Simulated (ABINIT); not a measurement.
# Iridium (Fm-3m): phonons and their coupling to the electrons, part 2 of 5

Wanted: the coupling constant λ of Iridium (Fm-3m) at ambient pressure.

ABINIT 10.8.3; DFT LDA, scalar-relativistic, plane waves, PseudoDojo norm-conserving pseudopotentials.

So far. Step 3 (Relaxation): The volume changes by -1.8 % in this run and stands -1.8 % from the first cell. Step 4 (Ground state): The cell stands at -0.47 GPa: the relaxation ran with a smoothed and higher cutoff, and the difference is a stress of the finite basis. The relaxed cell has a = 3.808 Å (conventional setting).

The database entry behind the starting cell differs from later determinations by our own check (0.1 to 0.3 % short, probably kX units), so it need not match the best structure at ambient conditions.

## 5. Linear response at Γ

At q = 0 one unit cell holds all displacements. The response is solved for single atoms along the cell's directions, and symmetry skips those that follow from others. The crystal is treated as a metal, which screens a static field, so no field response is asked.

dfpt_gamma.abi

```

# common to the responses
getwfk_filepath "gso_WFK"
kptopt 2
nqpt 1
qpt 0.0 0.0 0.0
asr 0
chneut 0

# displacements
rfphon 1
rfatpol 1 1
rfdir 1 1 1
tolvrs 1.0d-10
prtwf 0
prtpot 1

# basis, mesh and filling
ecut 30.0
ngkpt 12 12 12
nshiftk 1
shiftk 0.0 0.0 0.0
istwfk *1
occopt 7
tsmear 0.01
nband 15
nstep 100
diemac 1000000.0
prtebands 0
prtgsr 0

# cell and atoms
acell 3*1.0 Angstrom
rprim 
    0.0 1.903783856 1.903783856
    1.903783856 0.0 1.903783856
    1.903783856 1.903783856 0.0
ntypat 1
znucl 77
natom 1
typat 1
xred 
    0.0 0.0 0.0
pp_dirpath "./pseudo"
pseudos "Ir.upf"
```

On the command line:

```console
$ OMP_NUM_THREADS=1 mpirun -n 4 abinit dfpt_gamma.abi > dfpt_gamma.log
```

Numbers of over 12 decimals in the logs are rounded to 6 here.

dfpt_gamma.abo, the main output file:

```text
[banners, grids, parts of the stress and lines that vanish by symmetry left out]
- input  file    -> dfpt_gamma.abi
- output file    -> dfpt_gamma.abo
- root for input  files -> dfpt_gammai
- root for output files -> dfpt_gammao

 Symmetries : space group Fm -3 m (#225); Bravais cF (face-center cubic)
================================================================================
 Values of the parameters that define the memory need of the present run (RF).
     intxc =       0      iscf =       7    lmnmax =       8     lnmax =       8
     mgfft =      27  mpssoang =       4    mqgrid =    3001     natom =       1
  nloc_mem =       1    nspden =       1   nspinor =       1    nsppol =       1
      nsym =      48    n1xccc =    2501    ntypat =       1    occopt =       7
   xclevel =       1
-    mband =          15        mffmem =           1         mkmem =         217
-   mkqmem =         217        mk1mem =         217           mpw =         751
      nfft =       19683          nkpt =         868
- my_mband =          15
================================================================================
================================================================================

--------------------------------------------------------------------------------
------------- Echo of variables that govern the present computation ------------
--------------------------------------------------------------------------------
-
- outvars: echo of selected default values
-   iomode0 =  0 , fftalg0 =312 , wfoptalg0 =  0
-
- outvars: echo of global parameters not present in the input file
-  max_nthreads =    1
-
 -outvars: echo values of preprocessed input variables --------
            acell      1.8897261259E+00  1.8897261259E+00  1.8897261259E+00 Bohr
              amu      1.92220000E+02
              asr           0
           chneut           0
             ecut      3.00000000E+01 Hartree
-          fftalg         312
           istwfk        1    0    0    0    0    0    1    0    0    0
                         0    0    0    0    0    0    0    0    0    0
                         0    0    0    0    0    0    0    0    0    0
                         0    0    0    0    0    0    0    0    0    0
                         0    0    0    0    0    0    0    0    0    0
                       outvar_i_n : Printing only first  50 k-points.
              ixc       -1012
              kpt      0.00000000E+00  0.00000000E+00  0.00000000E+00
                       8.33333333E-02  0.00000000E+00  0.00000000E+00
                       1.66666667E-01  0.00000000E+00  0.00000000E+00
                       2.50000000E-01  0.00000000E+00  0.00000000E+00
                       [...]
                       outvar_i_n : Printing only first  50 k-points.
           kptopt           2
         kptrlatt       12    0    0      0   12    0      0    0   12
          kptrlen      6.10538072E+01
P           mkmem         217
P          mkqmem         217
P          mk1mem         217
            natom           1
            nband          15
           nbdbuf           2
            ngfft          27      27      27
             nkpt         868
             nqpt           1
            nstep         100
             nsym          48
           ntypat           1
              occ      2.000000  2.000000  2.000000  2.000000  2.000000  2.000000
                       2.000000  2.000000  1.000000  0.000000  0.000000  0.000000
                       0.000000  0.000000  0.000000
                       2.000000  2.000000  2.000000  2.000000  2.000000  2.000000
                       [...]
                       prtocc : prtvol=0, do not print more k-points.
           occopt           7
        optdriver           1
        prtebands           0
           prtgsr           0
           prtpot           1
            prtwf           0
           rfphon           1
            rprim      0.0000000000E+00  1.9037838560E+00  1.9037838560E+00
                       1.9037838560E+00  0.0000000000E+00  1.9037838560E+00
                       1.9037838560E+00  1.9037838560E+00  0.0000000000E+00
          spgroup         225
           symrel      1  0  0   0  1  0   0  0  1      -1  0  0   0 -1  0   0  0 -1
                       0 -1  1   0 -1  0   1 -1  0       0  1 -1   0  1  0  -1  1  0
                      -1  0  0  -1  0  1  -1  1  0       1  0  0   1  0 -1   1 -1  0
                       0  1 -1   1  0 -1   0  0 -1       0 -1  1  -1  0  1   0  0  1
                       [...]
           tolvrs      1.00000000E-10
            typat      1
              wtk        0.00058    0.00116    0.00116    0.00116    0.00116    0.00116
                         0.00058    0.00116    0.00116    0.00116    0.00116    0.00116
                         0.00116    0.00116    0.00116    0.00116    0.00116    0.00116
                         0.00116    0.00116    0.00116    0.00116    0.00116    0.00116
                       [...]
                       outvars : Printing only first  50 k-points.
            znucl       77.00000

================================================================================

 chkinp: Checking input parameters for consistency.

================================================================================
== DATASET  1 ==================================================================
-   mpi_nproc: 4, omp_nthreads: 1 (-1 if OMP is not activated)

--- !DatasetInfo
iteration_state: {dtset: 1, }
dimensions: {natom: 1, nkpt: 868, mband: 15, nsppol: 1, nspinor: 1, nspden: 1, mpw: 751, }
cutoff_energies: {ecut:  30.0, pawecutdg:  -1.0, }
electrons: {nelect:   1.70000000E+01, charge:   0.00000000E+00, occopt:   7.00000000E+00, tsmear:   1.00000000E-02, }
meta: {optdriver: 1, rfphon: 1, }
...

 mkfilename: getwfk from: gso_WFK

 Real(R)+Recip(G) space primitive vectors, cartesian coordinates (Bohr,Bohr^-1):
 R(1)=  0.0000000  3.5976301  3.5976301  G(1)= -0.1389804  0.1389804  0.1389804
 R(2)=  3.5976301  0.0000000  3.5976301  G(2)=  0.1389804 -0.1389804  0.1389804
 R(3)=  3.5976301  3.5976301  0.0000000  G(3)=  0.1389804  0.1389804 -0.1389804
 Unit cell volume ucvol=  9.3127837E+01 bohr^3
 Angles (23,13,12)=  6.00000000E+01  6.00000000E+01  6.00000000E+01 degrees
 setup1 : take into account q-point for computing boxcut.

 getcut: wavevector=  0.0000  0.0000  0.0000  ngfft=  27  27  27
         ecut(hartree)=     30.000   => boxcut(ratio)=   2.07567

--- Pseudopotential description ------------------------------------------------
- pspini: atom type   1  psp file is ./pseudo/Ir.upf

   4.68563106E+02                                ecore*ucvol(ha*bohr**3)
--------------------------------------------------------------------------------

 ==>  initialize data related to q vector <==

 The list of irreducible perturbations for this q vector is:
    1)    idir= 1    ipert=   1

================================================================================

 The perturbation idir=   2  ipert=   1 is
 symmetric of a previously calculated perturbation.
 So, its SCF calculation is not needed.

 The perturbation idir=   3  ipert=   1 is
 symmetric of a previously calculated perturbation.
 So, its SCF calculation is not needed.

--------------------------------------------------------------------------------
 Perturbation wavevector (in red.coord.)   0.000000  0.000000  0.000000
 Perturbation : displacement of atom   1   along direction   1
 Found     4 symmetries that leave the perturbation invariant.
 symkpt : the number of k-points, thanks to the symmetries,
 is reduced to   280 .

--------------------------------------------------------------------------------

--------------------------------------------------------------------------------

 dfpt_looppert : total number of electrons, from k and k+q
  fully or partially occupied states are    1.700000E+01 and    1.700000E+01.
 Initialisation of the first-order wave-functions :
  ireadwf=   0

--- !BeginCycle
iteration_state: {dtset: 1, }
solver: {iscf: 7, nstep: 100, nline: 4, wfoptalg: 0, }
tolerances: {tolvrs: 1.00E-10, }
...

     iter   2DEtotal(Ha)        deltaE(Ha) residm    vres2
-ETOT  1  0.288505     -2.180E+03 6.903E+00 1.134E+02
 ETOT  2  1.17148609996320E-03 -2.873E-01 8.517E-02 5.525E+00
 ETOT  3 -1.76149601821862E-03 -2.933E-03 2.615E-04 4.766E-02
 ETOT  4 -1.79169563335790E-03 -3.020E-05 2.317E-05 1.234E-04
 ETOT  5 -1.79178475974595E-03 -8.913E-08 1.810E-07 3.034E-07
 ETOT  6 -1.79178489617016E-03 -1.364E-10 1.787E-08 5.897E-09
 ETOT  7 -1.79178486342835E-03  3.274E-11 1.729E-10 1.693E-09
 ETOT  8 -1.79178488616571E-03 -2.274E-11 2.022E-11 1.025E-12

 At SCF step    8       vres2   =  1.02E-12 < tolvrs=  1.00E-10 =>converged.
================================================================================

 ----iterations are completed or convergence reached----

 Mean square residual over all n,k,spin=   10.953E-15; max=  20.215E-12

 Thirteen components of 2nd-order total energy (hartree) are
 1,2,3: 0th-order hamiltonian combined with 1st-order wavefunctions
     kin0=   1.60342189E+03 eigvalue=  -2.93896137E-01  local=  -9.17637510E+02
 4,5,6: 1st-order hamiltonian combined with 1st and 0th-order wfs
 loc psp =  -3.03870764E+03  Hartree=   6.97757563E+02     xc=  -1.13197675E+02
 note that "loc psp" includes a xc core correction that could be resolved
 7,8,9: eventually, occupation + non-local contributions
    edocc=   3.13384597E+02     enl0=   5.96734996E+02   enl1=  -1.32163228E+03
 1-9 gives the relaxation energy (to be shifted if some occ is /=2.0)
   erelax=  -2.18016996E+03
 10,11,12 Non-relaxation  contributions : frozen-wavefunctions and Ewald
 fr.local=   1.48422740E+03 fr.nonlo=   6.60814389E+02  Ewald=   0.00000000E+00
 13,14 Frozen wf xc core corrections (1) and (2)
 frxc 1  =  -2.23079055E+02  frxc 2 =   2.58205443E+02
 Resulting in :
 2DEtotal=   -0.1791784886E-02 Ha. Also 2DEtotal=   -0.487569505948E-01 eV
    (2DErelax=   -2.1801699643E+03 Ha. 2DEnonrelax=    2.1801681725E+03 Ha)
    (  non-var. 2DEtotal :   -1.7916500749E-03 Ha)

================================================================================

 ---- first-order wavefunction calculations are completed ----

 ==> Compute Derivative Database <==

  2nd-order matrix (non-cartesian coordinates, masses not included,
   asr not included )
     j1       j2             matrix element
  dir pert dir pert     real part     imaginary part

   1    1   1    1        -0.0017916506         0.0000000000
   1    1   2    1        -0.0008958253         0.0000000000
   1    1   3    1        -0.0008958253         0.0000000000
   1    1   2    3         0.0000000000         0.0000000000
   1    1   3    3         0.0000000000         0.0000000000

   2    1   1    1        -0.0008958253         0.0000000000
   2    1   2    1        -0.0017916506         0.0000000000
   2    1   3    1        -0.0008958253         0.0000000000
   2    1   1    3         0.0000000000         0.0000000000
   2    1   3    3         0.0000000000         0.0000000000

   3    1   1    1        -0.0008958253         0.0000000000
   3    1   2    1        -0.0008958253         0.0000000000
   3    1   3    1        -0.0017916506         0.0000000000
   3    1   1    3         0.0000000000         0.0000000000
   3    1   2    3         0.0000000000         0.0000000000

   1    3   2    1         0.0000000000         0.0000000000
   1    3   3    1         0.0000000000         0.0000000000

   2    3   1    1         0.0000000000         0.0000000000
   2    3   3    1         0.0000000000         0.0000000000

   3    3   1    1         0.0000000000         0.0000000000
   3    3   2    1         0.0000000000         0.0000000000

  Dynamical matrix, in cartesian coordinates,
   if specified in the inputs, asr has been imposed
     j1       j2             matrix element
  dir pert dir pert     real part    imaginary part

   1    1   1    1        -0.0000692134         0.0000000000
   1    1   2    1        -0.0000000000         0.0000000000
   1    1   3    1        -0.0000000000         0.0000000000

   2    1   1    1        -0.0000000000         0.0000000000
   2    1   2    1        -0.0000692134         0.0000000000
   2    1   3    1        -0.0000000000         0.0000000000

   3    1   1    1        -0.0000000000         0.0000000000
   3    1   2    1        -0.0000000000         0.0000000000
   3    1   3    1        -0.0000692134         0.0000000000

  Phonon wavevector (reduced coordinates) :  0.00000  0.00000  0.00000
 Phonon energies in Hartree :
  -1.405451E-05 -1.405451E-05 -1.405451E-05
 Phonon frequencies in cm-1    :
- -3.084609E+00 -3.084609E+00 -3.084609E+00

== END DATASET(S) ==============================================================
================================================================================

 -outvars: echo values of variables after computation
            acell      1.8897261259E+00  1.8897261259E+00  1.8897261259E+00 Bohr
           etotal     -1.7917848862E-03
            fcart      0.0000000000E+00  0.0000000000E+00  0.0000000000E+00
           strten      0.0000000000E+00  0.0000000000E+00  0.0000000000E+00
================================================================================
```

Elapsed: 24 s, on 4 MPI ranks of Arm Neoverse V2, shared host; 94 s of CPU time.

With one atom there are acoustic modes alone, which should vanish; they come out at 3.08 cm⁻¹ in size, the error that the sum rule removes later.

## 6. Linear response on the mesh

Linear response treats each wavevector of the 4×4×4 mesh in the unit cell; the first-order potentials are kept for the electron-phonon matrix elements.

dfpt_q.abi

```
ndtset 7

# wavevectors
qpt1 0.25 0.0 0.0
qpt2 0.5 0.0 0.0
qpt3 0.25 0.25 0.0
qpt4 0.5 0.25 0.0
qpt5 -0.25 0.25 0.0
qpt6 0.5 0.5 0.0
qpt7 -0.25 0.5 0.25

# displacements
getwfk_filepath "gso_WFK"
getwfq_filepath "gso_WFK"
kptopt 3
nqpt 1
rfphon 1
rfatpol 1 1
rfdir 1 1 1
tolvrs 1.0d-10
prtwf 0
prtpot 1

# basis, mesh and filling
ecut 30.0
ngkpt 12 12 12
nshiftk 1
shiftk 0.0 0.0 0.0
istwfk *1
occopt 7
tsmear 0.01
nband 15
nstep 100
diemac 1000000.0
prtebands 0
prtgsr 0

# cell and atoms
acell 3*1.0 Angstrom
rprim 
    0.0 1.903783856 1.903783856
    1.903783856 0.0 1.903783856
    1.903783856 1.903783856 0.0
ntypat 1
znucl 77
natom 1
typat 1
xred 
    0.0 0.0 0.0
pp_dirpath "./pseudo"
pseudos "Ir.upf"
```

On the command line:

```console
$ OMP_NUM_THREADS=1 mpirun -n 4 abinit dfpt_q.abi > dfpt_q.log
```

dfpt_q.abo, the main output file:

```text
[banners, grids, parts of the stress and lines that vanish by symmetry left out]
- input  file    -> dfpt_q.abi
- output file    -> dfpt_q.abo
- root for input  files -> dfpt_qi
[...]
DATASET    1 : space group Fm -3 m (#225); Bravais cF (face-center cubic)
[...]
nfft =       19683          nkpt =        1728
[...]
DATASET    2 : space group Fm -3 m (#225); Bravais cF (face-center cubic)
[...]
nfft =       19683          nkpt =        1728
[...]
DATASET    3 : space group Fm -3 m (#225); Bravais cF (face-center cubic)
[...]
nfft =       19683          nkpt =        1728
[...]
DATASET    4 : space group Fm -3 m (#225); Bravais cF (face-center cubic)
[...]
nfft =       19683          nkpt =        1728
[...]
DATASET    5 : space group Fm -3 m (#225); Bravais cF (face-center cubic)
[...]
nfft =       19683          nkpt =        1728
[...]
DATASET    6 : space group Fm -3 m (#225); Bravais cF (face-center cubic)
[...]
nfft =       19683          nkpt =        1728
[...]
DATASET    7 : space group Fm -3 m (#225); Bravais cF (face-center cubic)
[...]
nfft =       19683          nkpt =        1728
[...]
== DATASET  1 ==================================================================
[...]
cutoff_energies: {ecut:  30.0, pawecutdg:  -1.0, }
[...]
Perturbation : displacement of atom   1   along direction   1
[...]
-ETOT  1   5.909168     -2.824E+03 7.750E+00 1.701E+04
 ETOT  2   33.831458859289      2.792E+01 2.112E-01 4.776E+05
 ETOT  3   4.430887     -2.940E+01 7.417E-03 5.897E+02
 ETOT  4   4.386017     -4.487E-02 2.596E-04 4.376E+00
 ETOT  5   4.385579     -4.381E-04 3.503E-06 7.483E-04
[...]
At SCF step   12       vres2   =  3.23E-12 < tolvrs=  1.00E-10 =>converged.
[...]
Perturbation : displacement of atom   1   along direction   2
[...]
-ETOT  1   1.847831     -2.201E+03 7.618E+00 9.215E+01
[...]
At SCF step   11       vres2   =  7.34E-13 < tolvrs=  1.00E-10 =>converged.
[...]
Phonon wavevector (reduced coordinates) :  0.25000  0.00000  0.00000
 Phonon energies in Hartree :
[...]
Phonon frequencies in cm-1    :
-  9.113311E+01  9.113311E+01  1.754298E+02
[...]
== DATASET  2 ==================================================================
[...]
cutoff_energies: {ecut:  30.0, pawecutdg:  -1.0, }
[...]
- 77.00000  17.00000  180309                  znucl, zion, pspdat
[...]
Perturbation : displacement of atom   1   along direction   1
[...]
-ETOT  1   6.267712     -2.479E+03 7.677E+00 1.313E+03
[...]
At SCF step   11       vres2   =  1.84E-12 < tolvrs=  1.00E-10 =>converged.
[...]
Perturbation : displacement of atom   1   along direction   2
[...]
-ETOT  1   6.673231     -2.573E+03 7.631E+00 1.909E+03
[...]
ETOT  8   5.948745     -4.941E-09 3.476E-11 2.315E-09
 ETOT  9   5.948745     -2.910E-11 8.432E-13 1.505E-11
 At SCF step    9       vres2   =  1.51E-11 < tolvrs=  1.00E-10 =>converged.
[...]
Phonon wavevector (reduced coordinates) : -0.25000  0.50000  0.25000
 Phonon energies in Hartree :
[...]
Phonon frequencies in cm-1    :
-  1.700191E+02  1.777400E+02  1.777400E+02
[...]
fcart7     0.0000000000E+00  0.0000000000E+00  0.0000000000E+00
       
================================================================================
```

The job ended after 31 min (4 MPI ranks).

Read from the output:

```
lowest mode on the q mesh (acoustic ones at the zone centre apart) : 91.13 cm⁻¹
```

Frequencies (cm⁻¹) before the sum rule at the irreducible wavevectors but Γ, which is solved apart; negative means imaginary. Frequencies by wavevector:

```tsv
q (fractions)	star	mode 1	mode 2	mode 3
0.25 0 0	8	91.13	91.13	175.4
0.5 0 0	4	121.6	121.6	208.5
0.25 0.25 0	6	119.7	119.7	186.6
0.5 0.25 0	24	142.4	160.6	196.6
-0.25 0.25 0	12	131.9	149.6	196.5
0.5 0.5 0	3	152	152	206.1
-0.25 0.5 0.25	6	170	177.7	177.7
```

[end of part 2 of 5]

[Host names and launcher messages were left out of these logs when they were recorded.]

[Logs are printed without paths, hosts, clocks, repeated set-up lines and the standing remarks that a program may print on its own settings, such as how far it seeks lower states.]

[Hosts, paths, dates, database ids (printed as entryN), source tags and the programs' standing remarks are cut or masked in the printed files.]
